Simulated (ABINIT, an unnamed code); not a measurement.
# CsH (Fm-3m): G0W0 with ABINIT, start to end, part 2 of 3

Wanted: ground state, empty states, screening and self-energy for CsH (Fm-3m).

ABINIT 10.8.3.22 (patched build); LDA and many-body steps on it, plane waves. Known limits of the many-body steps: not at the basis limit; no spin-orbit coupling.

So far. Step 2 (Ground state): The gap is direct, at (0.500, 0.000, 0.000).

The database entry behind the starting cell differs from later determinations by our own check (0.1 to 0.3 % short, probably kX units), so it need not match the best structure at ambient conditions.

### 3. Bands along the symmetry lines

Level of this step: DFT, LDA, plane waves, norm-conserving pseudopotentials (ABINIT).

The cheap functional maps the bands first; the places of the edges decide which points the dearer methods must see.

Contents of run.abi:

```
acell 3*1.0 Angstrom
rprim 
  -0.000000000000 3.188000000000 3.188000000000
  3.188000000000 -0.000000000000 3.188000000000
  3.188000000000 3.188000000000 -0.000000000000
ntypat 2
znucl 55 1
natom 2
typat 1 2
xred 
  0.000000000000 0.000000000000 0.000000000000
  0.500000000000 0.500000000000 0.500000000000
pp_dirpath "pseudos"
pseudos "Cs.upf, H.upf"
ecut 31
iscf -2
irdden 1
kptopt 0
nkpt 50
kpt 
  0.00000000 0.00000000 0.00000000
  0.06250000 0.00000000 0.06250000
  0.12500000 0.00000000 0.12500000
  0.18750000 0.00000000 0.18750000
  0.25000000 0.00000000 0.25000000
  0.31250000 0.00000000 0.31250000
  0.37500000 0.00000000 0.37500000
  0.43750000 0.00000000 0.43750000
  0.50000000 0.00000000 0.50000000
  0.51562500 0.03125000 0.51562500
  0.53125000 0.06250000 0.53125000
  0.54687500 0.09375000 0.54687500
  0.56250000 0.12500000 0.56250000
  0.57812500 0.15625000 0.57812500
  0.59375000 0.18750000 0.59375000
  0.60937500 0.21875000 0.60937500
  0.62500000 0.25000000 0.62500000
  0.37500000 0.37500000 0.75000000
  0.32812500 0.32812500 0.65625000
  0.28125000 0.28125000 0.56250000
  0.23437500 0.23437500 0.46875000
  0.18750000 0.18750000 0.37500000
  0.14062500 0.14062500 0.28125000
  0.09375000 0.09375000 0.18750000
  0.04687500 0.04687500 0.09375000
  0.00000000 0.00000000 0.00000000
  0.06250000 0.06250000 0.06250000
  0.12500000 0.12500000 0.12500000
  0.18750000 0.18750000 0.18750000
  0.25000000 0.25000000 0.25000000
  0.31250000 0.31250000 0.31250000
  0.37500000 0.37500000 0.37500000
  0.43750000 0.43750000 0.43750000
  0.50000000 0.50000000 0.50000000
  0.50000000 0.46875000 0.53125000
  0.50000000 0.43750000 0.56250000
  0.50000000 0.40625000 0.59375000
  0.50000000 0.37500000 0.62500000
  0.50000000 0.34375000 0.65625000
  0.50000000 0.31250000 0.68750000
  0.50000000 0.28125000 0.71875000
  0.50000000 0.25000000 0.75000000
  0.50000000 0.21875000 0.71875000
  0.50000000 0.18750000 0.68750000
  0.50000000 0.15625000 0.65625000
  0.50000000 0.12500000 0.62500000
  0.50000000 0.09375000 0.59375000
  0.50000000 0.06250000 0.56250000
  0.50000000 0.03125000 0.53125000
  0.50000000 0.00000000 0.50000000
istwfk *1
nband 12
nbdbuf 2
tolwfr 1e-08
nstep 40
prtwf 0
prtvol 0
indata_prefix "in"
outdata_prefix "out"
tmpdata_prefix "tmp"
```

The run is started by

```bash
abinit run.abi > log
```

Numbers of over 12 decimals in the logs are rounded to 6 here.

The program printed:

```text
.Version 10.8.3.22 of ABINIT. v10.8.2 released Aug 2026.

 Symmetries : space group Fm -3 m (#225); Bravais cF (face-center cubic)
[... echo of the input left out ...]
== DATASET  1 ==================================================================
-   mpi_nproc: 1, omp_nthreads: -1 (-1 if OMP is not activated)

--- !DatasetInfo
iteration_state: {dtset: 1, }
dimensions: {natom: 2, nkpt: 50, mband: 12, nsppol: 1, nspinor: 1, nspden: 1, mpw: 3647, }
cutoff_energies: {ecut:  31.0, pawecutdg:  -1.0, }
electrons: {nelect:   1.00000000E+01, charge:   0.00000000E+00, occopt:   1.00000000E+00, tsmear:   1.00000000E-02, }

 Real(R)+Recip(G) space primitive vectors, cartesian coordinates (Bohr,Bohr^-1):
 R(1)=  0.0000000  6.0244469  6.0244469  G(1)= -0.0829952  0.0829952  0.0829952
 R(2)=  6.0244469  0.0000000  6.0244469  G(2)=  0.0829952 -0.0829952  0.0829952
 R(3)=  6.0244469  6.0244469  0.0000000  G(3)=  0.0829952  0.0829952 -0.0829952
 Unit cell volume ucvol=  4.3730207E+02 bohr^3
 Angles (23,13,12)=  6.00000000E+01  6.00000000E+01  6.00000000E+01 degrees

 getcut: wavevector=  0.0000  0.0000  0.0000  ngfft=  45  45  45
         ecut(hartree)=     31.000   => boxcut(ratio)=   2.06051

--- Pseudopotential description ------------------------------------------------
- Cs Generated using ONCVPSP code by D. R. Hamann
- 55.00000   9.00000  201201                  znucl, zion, pspdat
12 -1012 3 -1 2328                            pspcod,pspxc,lmax,lloc,mmax
     nproj     2     2     2     2
  pspatm : epsatm=   21.68725381
         --- l  ekb(1:nproj) -->
             0    6.247599    0.778427
             1    6.343167    0.797067
             2    3.778962    0.917083
[...]
pspatm: atomic psp has been read  and splines computed

- H Generated using ONCVPSP code by D. R. Hamann
-  1.00000   1.00000  180309                  znucl, zion, pspdat
12 -1012 1 -1 1180                            pspcod,pspxc,lmax,lloc,mmax
     nproj     2     1     0     0
  pspatm : epsatm=    0.35439867
         --- l  ekb(1:nproj) -->
[...]
1   -0.275071
 pspatm: atomic psp has been read  and splines computed

--------------------------------------------------------------------------------

================================================================================
 prteigrs : about to open file out_EIG
 Non-SCF case, kpt    1 (  0.00000  0.00000  0.00000), residuals and eigenvalues=
  7.51E-09  3.10E-09  4.63E-09  9.16E-09  6.49E-09  3.37E-09  7.86E-09  6.58E-09
  8.80E-09  9.05E-09  7.97E-09  2.55E-06
 -7.2637E-01 -2.2574E-01 -2.2574E-01 -2.2574E-01 -4.1780E-03  2.4858E-01
  2.4858E-01  2.4858E-01  2.7254E-01  3.1552E-01  3.1552E-01  3.5833E-01
 Non-SCF case, kpt    2 (  0.06250  0.00000  0.06250), residuals and eigenvalues=
  7.70E-09  4.42E-09  4.96E-09  9.96E-09  8.63E-09  9.85E-09  7.34E-09  6.30E-09
  3.99E-09  7.18E-09  9.80E-09  1.48E-06
 -7.2622E-01 -2.2719E-01 -2.2615E-01 -2.2615E-01 -1.0032E-03  2.4240E-01
[...]
Non-SCF case, kpt    3 (  0.12500  0.00000  0.12500), residuals and eigenvalues=
  6.52E-09  4.30E-09  3.48E-09  7.12E-09  8.60E-09  9.82E-09  9.53E-09  6.48E-09
  8.49E-09  6.21E-09  9.19E-09  2.48E-05
[...]
Non-SCF case, kpt   49 (  0.50000  0.03125  0.53125), residuals and eigenvalues=
[...]
Non-SCF case, kpt   50 (  0.50000  0.00000  0.50000), residuals and eigenvalues=
[...]
-7.2256E-01 -2.5304E-01 -2.3609E-01 -2.3609E-01  2.0059E-02  1.7030E-01
  2.5890E-01  3.5343E-01  3.5343E-01  3.5382E-01  3.7044E-01  3.8831E-01

--- !ResultsGS
iteration_state: {dtset: 1, }
comment   : Summary of ground state results
lattice_vectors:
- [ -0.0000000,   6.0244469,   6.0244469, ]
- [  6.0244469,  -0.0000000,   6.0244469, ]
- [  6.0244469,   6.0244469,  -0.0000000, ]
lattice_lengths: [   8.51985,    8.51985,    8.51985, ]
lattice_angles: [ 60.000,  60.000,  60.000, ] # degrees, (23, 13, 12)
lattice_volume:   4.3730207E+02
convergence: {deltae:  0.000E+00, res2:  0.000E+00, residm:  9.997E-09, diffor:  0.000E+00, }
etotal    :  -2.40269342E+01
entropy   :   0.00000000E+00
fermie    :   6.42267460E-02
cartesian_stress_tensor: null
pressure_GPa: null
xred      :
- [  0.0000E+00,   0.0000E+00,   0.0000E+00, Cs]
- [  5.0000E-01,   5.0000E-01,   5.0000E-01,  H]
cartesian_forces: null
force_length_stats: {min: null, max: null, mean: null, }

 Integrated electronic density in atomic spheres:
 ------------------------------------------------
 Atom  Sphere_radius  Integrated_density
[...]
================================================================================

 ----iterations are completed or convergence reached----

 Mean square residual over all n,k,spin=   68.736E-10; max=  99.969E-10
 reduced coordinates (array xred) for    2 atoms
       0.000000000000      0.000000000000      0.000000000000
       0.500000000000      0.500000000000      0.500000000000

 cartesian coordinates (angstrom) at end:
[...]
length scales=  1.889726125908  1.889726125908  1.889726125908 bohr
              =  1.000000000000  1.000000000000  1.000000000000 angstroms
 prteigrs : about to open file out_EIG
 Eigenvalues (hartree) for nkpt=  50  k points:
 kpt#   1, nband= 12, wtk=  1.00000, kpt=  0.0000  0.0000  0.0000 (reduced coord)
[...]
kpt#   2, nband= 12, wtk=  1.00000, kpt=  0.0625  0.0000  0.0625 (reduced coord)
[...]
kpt#   3, nband= 12, wtk=  1.00000, kpt=  0.1250  0.0000  0.1250 (reduced coord)
[...]
kpt#  49, nband= 12, wtk=  1.00000, kpt=  0.5000  0.0313  0.5313 (reduced coord)
  -0.72256   -0.25289   -0.23627   -0.23616    0.02062    0.17097    0.25764    0.33542
   0.35393    0.35991    0.38185    0.38853
 kpt#  50, nband= 12, wtk=  1.00000, kpt=  0.5000  0.0000  0.5000 (reduced coord)
  -0.72256   -0.25304   -0.23609   -0.23609    0.02006    0.17030    0.25890    0.35343
   0.35343    0.35382    0.37044    0.38831

== END DATASET(S) ==============================================================
================================================================================

 -outvars: echo values of variables after computation  --------
            nband          12
             nkpt          50
          spgroup         225
 [... the other variables as echoed above ...]

 Calculation completed.
```

This step gave:

| Property | Result |
| --- | --- |
| gap | 1.956 eV |
| k of the valence top | 0.5, 0.5, 0.5 |
| k of the conduction bottom | 0.5, 0.5, 0.5 |
| least direct gap | 1.956 eV |

The gap is 1.956 eV, as in the run before at this level.

Electronic bands along the path, in eV, zero at the top of the highest filled band; v1 is the highest filled band, c1 the lowest empty one:

```
    point     v4     v3     v2     v1    c1    c2    c3    c4
        Γ  -7.89  -7.89  -7.89  -1.86  5.02  5.02  5.02  5.67
  halfway  -8.33  -8.03  -8.03  -1.06  3.64  4.04  5.84  5.84
        X  -8.63  -8.17  -8.17  -1.20  2.89  5.30  7.87  7.87
  halfway  -8.60  -8.24  -8.16  -1.08  3.01  5.05  6.87  6.94
        U  -8.51  -8.38  -8.11  -0.79  3.17  4.56  6.07  6.45
jump to K  -8.51  -8.38  -8.11  -0.79  3.17  4.56  6.07  6.45
  halfway  -8.41  -8.09  -7.94  -0.77  3.39  3.93  5.33  5.83
        Γ  -7.89  -7.89  -7.89  -1.86  5.02  5.02  5.02  5.67
  halfway  -8.36  -7.94  -7.94  -1.00  3.36  5.05  5.05  5.60
        L  -8.76  -7.99  -7.99   0.00  1.96  4.58  4.58  6.84
  halfway  -8.63  -8.21  -8.06  -0.40  2.75  4.26  5.19  7.23
        W  -8.41  -8.41  -8.22  -0.75  3.92  3.92  4.95  8.26
  halfway  -8.57  -8.25  -8.20  -0.99  3.17  4.82  5.86  8.08
        X  -8.63  -8.17  -8.17  -1.20  2.89  5.30  7.87  7.87
```

The electronic bands as a text plot (rows in eV, shown from -8.0 to 6.1 only):

```
    5.8 |++  +++           +    +++++++++   +++              +
    5.2 |++++      ++++++   +++++  ++++++++++        ++++++++ +++
    4.6 | ++++    +      ++        +++  +++  +++++++++      ++
    4.0 |    +++++         ++++++++        +          ++++++
    3.4 |     ++++       ++     +           +           +  +++
    2.8 |         +++++++  +++++             ++       ++      +++
    2.2 |                                      +++++++
    1.7 |
    1.1 |
    0.5 |
   -0.1 |                                      *******
   -0.7 |                ********            **       *******
   -1.3 |  **************        ****      **                ****
   -1.9 |**                          ******
   -2.4 |
   -3.0 |
   -3.6 |
   -4.2 |
   -4.8 |
   -5.4 |
   -6.0 |
   -6.5 |
   -7.1 |
   -7.7 |*****                **********************
         Γ           X  U|K            Γ         L        W     X
```

### 4. Empty states on the mesh, 4×4×4 mesh, 120 bands

The sums over transitions need many empty states on a uniform mesh; this step solves for them.

Contents of run.abi:

```
acell 3*1.0 Angstrom
rprim 
  -0.000000000000 3.188000000000 3.188000000000
  3.188000000000 -0.000000000000 3.188000000000
  3.188000000000 3.188000000000 -0.000000000000
ntypat 2
znucl 55 1
natom 2
typat 1 2
xred 
  0.000000000000 0.000000000000 0.000000000000
  0.500000000000 0.500000000000 0.500000000000
pp_dirpath "pseudos"
pseudos "Cs.upf, H.upf"
ecut 31
ngkpt 4 4 4
nshiftk 1
shiftk 0 0 0
kptopt 1
chksymbreak 0
iscf -2
irdden 1
istwfk *1
nband 120
nbdbuf 10
tolwfr 1e-09
nstep 60
prtvol 0
indata_prefix "in"
outdata_prefix "out"
tmpdata_prefix "tmp"
```

The run is started by

```bash
abinit run.abi > log
```

The program printed:

```text
.Version 10.8.3.22 of ABINIT. v10.8.2 released Aug 2026.

 Symmetries : space group Fm -3 m (#225); Bravais cF (face-center cubic)
[... echo of the input left out ...]
== DATASET  1 ==================================================================
-   mpi_nproc: 1, omp_nthreads: -1 (-1 if OMP is not activated)

--- !DatasetInfo
iteration_state: {dtset: 1, }
dimensions: {natom: 2, nkpt: 8, mband: 120, nsppol: 1, nspinor: 1, nspden: 1, mpw: 3647, }
cutoff_energies: {ecut:  31.0, pawecutdg:  -1.0, }
electrons: {nelect:   1.00000000E+01, charge:   0.00000000E+00, occopt:   1.00000000E+00, tsmear:   1.00000000E-02, }

 Real(R)+Recip(G) space primitive vectors, cartesian coordinates (Bohr,Bohr^-1):
 R(1)=  0.0000000  6.0244469  6.0244469  G(1)= -0.0829952  0.0829952  0.0829952
 R(2)=  6.0244469  0.0000000  6.0244469  G(2)=  0.0829952 -0.0829952  0.0829952
 R(3)=  6.0244469  6.0244469  0.0000000  G(3)=  0.0829952  0.0829952 -0.0829952
 Unit cell volume ucvol=  4.3730207E+02 bohr^3
 Angles (23,13,12)=  6.00000000E+01  6.00000000E+01  6.00000000E+01 degrees

 getcut: wavevector=  0.0000  0.0000  0.0000  ngfft=  45  45  45
         ecut(hartree)=     31.000   => boxcut(ratio)=   2.06051

--- Pseudopotential description ------------------------------------------------
- Cs Generated using ONCVPSP code by D. R. Hamann
- 55.00000   9.00000  201201                  znucl, zion, pspdat
12 -1012 3 -1 2328                            pspcod,pspxc,lmax,lloc,mmax
     nproj     2     2     2     2
  pspatm : epsatm=   21.68725381
         --- l  ekb(1:nproj) -->
             0    6.247599    0.778427
             1    6.343167    0.797067
             2    3.778962    0.917083
[...]
pspatm: atomic psp has been read  and splines computed

- H Generated using ONCVPSP code by D. R. Hamann
-  1.00000   1.00000  180309                  znucl, zion, pspdat
12 -1012 1 -1 1180                            pspcod,pspxc,lmax,lloc,mmax
     nproj     2     1     0     0
  pspatm : epsatm=    0.35439867
         --- l  ekb(1:nproj) -->
[...]
1   -0.275071
 pspatm: atomic psp has been read  and splines computed

--------------------------------------------------------------------------------

================================================================================
 prteigrs : about to open file out_EIG
 Non-SCF case, kpt    1 (  0.00000  0.00000  0.00000), residuals and eigenvalues=
  5.51E-10  1.02E-10  7.83E-11  7.73E-10  5.73E-10  5.41E-11  2.39E-10  6.58E-10
  9.63E-10  9.19E-11  3.91E-10  5.18E-10  1.23E-10  3.99E-10  7.11E-10  5.72E-11
  1.59E-10  8.74E-10  6.13E-11  2.88E-10  5.61E-10  9.52E-10  7.33E-11  4.42E-10
[...]
-7.2637E-01 -2.2574E-01 -2.2574E-01 -2.2574E-01 -4.1780E-03  2.4858E-01
  2.4858E-01  2.4858E-01  2.7254E-01  3.1552E-01  3.1552E-01  3.5833E-01
  3.9728E-01  3.9728E-01  3.9728E-01  5.9317E-01  5.9317E-01  5.9317E-01
[...]
2.5644E+00  2.5644E+00  2.5832E+00  2.5832E+00  2.5832E+00  2.6011E+00
  2.6303E+00  2.6303E+00  2.6351E+00  2.6351E+00  2.6351E+00  2.6816E+00
 prteigrs : prtvol=0 or 1, do not print more k-points.

--- !ResultsGS
iteration_state: {dtset: 1, }
comment   : Summary of ground state results
lattice_vectors:
- [ -0.0000000,   6.0244469,   6.0244469, ]
- [  6.0244469,  -0.0000000,   6.0244469, ]
- [  6.0244469,   6.0244469,  -0.0000000, ]
lattice_lengths: [   8.51985,    8.51985,    8.51985, ]
lattice_angles: [ 60.000,  60.000,  60.000, ] # degrees, (23, 13, 12)
lattice_volume:   4.3730207E+02
convergence: {deltae:  0.000E+00, res2:  0.000E+00, residm:  9.952E-10, diffor:  0.000E+00, }
etotal    :  -2.40269342E+01
entropy   :   0.00000000E+00
fermie    :   6.42267460E-02
cartesian_stress_tensor: null
pressure_GPa: null
xred      :
- [  0.0000E+00,   0.0000E+00,   0.0000E+00, Cs]
- [  5.0000E-01,   5.0000E-01,   5.0000E-01,  H]
cartesian_forces: null
force_length_stats: {min: null, max: null, mean: null, }

 Integrated electronic density in atomic spheres:
 ------------------------------------------------
 Atom  Sphere_radius  Integrated_density
[...]
================================================================================

 ----iterations are completed or convergence reached----

 Mean square residual over all n,k,spin=   38.830E-11; max=  99.518E-11
 reduced coordinates (array xred) for    2 atoms
       0.000000000000      0.000000000000      0.000000000000
       0.500000000000      0.500000000000      0.500000000000

 cartesian coordinates (angstrom) at end:
    1      0.000000     0.000000     0.000000
    2      3.188000     3.188000     3.188000
 length scales=  1.889726125908  1.889726125908  1.889726125908 bohr
              =  1.000000000000  1.000000000000  1.000000000000 angstroms
 prteigrs : about to open file out_EIG
 Eigenvalues (hartree) for nkpt=   8  k points:
 kpt#   1, nband=120, wtk=  0.01563, kpt=  0.0000  0.0000  0.0000 (reduced coord)
[...]
2.56034    2.56034    2.56034    2.56442    2.56442    2.56442    2.58321    2.58321
   2.58321    2.60111    2.63027    2.63027    2.63515    2.63515    2.63515    2.68165
 prteigrs : prtvol=0 or 1, do not print more k-points.

== END DATASET(S) ==============================================================
================================================================================

 -outvars: echo values of variables after computation  --------
            nband         120
             nkpt           8
          spgroup         225
 [... the other variables as echoed above ...]

 Calculation completed.
```

Numbers from this step:

| Quantity | Value |
| --- | --- |
| gap | 1.956 eV |
| k of the valence top | 0.5, 0, 0 |
| k of the conduction bottom | 0.5, 0, 0 |
| least direct gap | 1.956 eV |
| k points computed | 8 |
| lowest point of the top converged band, above the valence top | 68.0336 eV |

On this mesh the gap is 1.956 eV.

### 5. Screening, 4×4×4 mesh, 110 bands, screening to 176.9 eV

The RPA dielectric matrix is built and inverted for each q.

This step: RPA screening on LDA, plane waves, norm-conserving pseudopotentials.

Changes to run.abi since step 4:

```diff
@@ -20,10 +20,11 @@
 chksymbreak 0
-iscf -2
-irdden 1
 istwfk *1
-nband 120
-nbdbuf 10
-tolwfr 1e-09
-nstep 60
-prtvol 0
+occopt 1
+irdwfk 1
+optdriver 3
+nband 110
+ecuteps 6.5
+inclvkb 2
+awtr 1
+symchi 1
 indata_prefix "in"
```

The run is started by

```bash
abinit run.abi > log
```

The program printed:

```text
.Version 10.8.3.22 of ABINIT. v10.8.2 released Aug 2026.

 Symmetries : space group Fm -3 m (#225); Bravais cF (face-center cubic)
[... echo of the input left out ...]
== DATASET  1 ==================================================================
-   mpi_nproc: 1, omp_nthreads: -1 (-1 if OMP is not activated)

--- !DatasetInfo
iteration_state: {dtset: 1, }
dimensions: {natom: 2, nkpt: 8, mband: 110, nsppol: 1, nspinor: 1, nspden: 1, mpw: 3647, }
cutoff_energies: {ecut:  31.0, pawecutdg:  -1.0, }
electrons: {nelect:   1.00000000E+01, charge:   0.00000000E+00, occopt:   1.00000000E+00, tsmear:   1.00000000E-02, }

 SCREENING: Calculation of the susceptibility and dielectric matrices

 Based on a program developped by R.W. Godby, V. Olevano, G. Onida, and L. Reining.
 Incorporated in ABINIT by V. Olevano, G.-M. Rignanese, and M. Torrent.
.Using double precision arithmetic ; gwpc =  8

[... cell and pseudopotentials left out ...]
--------------------------------------------------------------------------------

 ==== K-mesh for the wavefunctions ====
 Number of points in the irreducible wedge :     8
[... list of points left out ...]
 Together with 48 symmetry operations and time-reversal symmetry
 yields    64 points in the full Brillouin Zone.

 ==== Q-mesh for the screening function ====
 Number of points in the irreducible wedge :     8
[... list of points left out ...]
 Together with 48 symmetry operations and time-reversal symmetry
 yields    64 points in the full Brillouin Zone.

 setmesh: FFT mesh size selected  =    32x   32x   32
          total number of points  =        32768

 vcoul_init : cutoff-mode = AUXILIARY_FUNCTION
 q-points for optical limit:   1
     1)      0.000010    0.000020    0.000030

- screening: taking advantage of time-reversal symmetry
- Maximum band index for partially occupied states nbvw = 5
- Remaining bands to be divided among processors   nbcw = 105
- Number of bands treated by each node ~105

 Number of electrons calculated from density =   10.0000; Expected =   10.0000
 average of density, n =  0.022867
 r_s =    2.1856
 omega_plasma =   14.5870 [eV]

 calculating chi0 at frequencies [eV] :
  1    0.000000E+00    0.000000E+00
  2    0.000000E+00    1.458696E+01

--------------------------------------------------------------------------------
  q-point number  1        q = ( 0.000000, 0.000000, 0.000000) [r.l.u.]
--------------------------------------------------------------------------------
[... chi0 elements left out ...]
 For q-point:  0.000010 0.000020 0.000030
  dielectric constant =   3.2450
  dielectric constant without local fields =   3.7603

  Average fulfillment of the sum rule on Im[epsilon] for q-point    1 :     91.24  [%]
[... wings left out ...]
  q-point number  2        q = ( 0.250000, 0.000000, 0.000000) [r.l.u.]
--------------------------------------------------------------------------------
[... chi0 elements left out ...]
  Average fulfillment of the sum rule on Im[epsilon] for q-point    2 :    102.38  [%]

 [... 6 further q-points ...]
```

Numbers from this step:

| Quantity | Value |
| --- | --- |
| ε∞ with local fields, on this mesh, along the program's q direction | 3.245 |
| the same without local fields | 3.760 |
| plasma frequency | 14.59 eV |
| plane waves in the screening matrix | 331 |

Local fields lower ε∞ by 14 %.

(Continued in part 3 of 3.)

[Paths, hosts, dates, memory and timing lines, banners, echoed tables and standing remarks are left out of the program output.]

[Logs are printed without paths, hosts, clocks, repeated set-up lines and the standing remarks that a program may print on its own settings, such as how far it seeks lower states.]

[Runs of the session that timed out or met a known fault of the program may be left out.]

[Hosts, paths, dates, database ids (printed as entryN), source tags and the programs' standing remarks are cut or masked in the printed files.]

[G0W0 gaps are taken among the corrected bands and points alone; a level outside them can change the order at an edge.]

[Where the unnamed code stands beside ABINIT at settings called matched, ABINIT's density can come from a denser mesh and the files from another edition; pairs whose starting gaps differed by over 0.03 eV were left out, so agreement reads better than it is.]
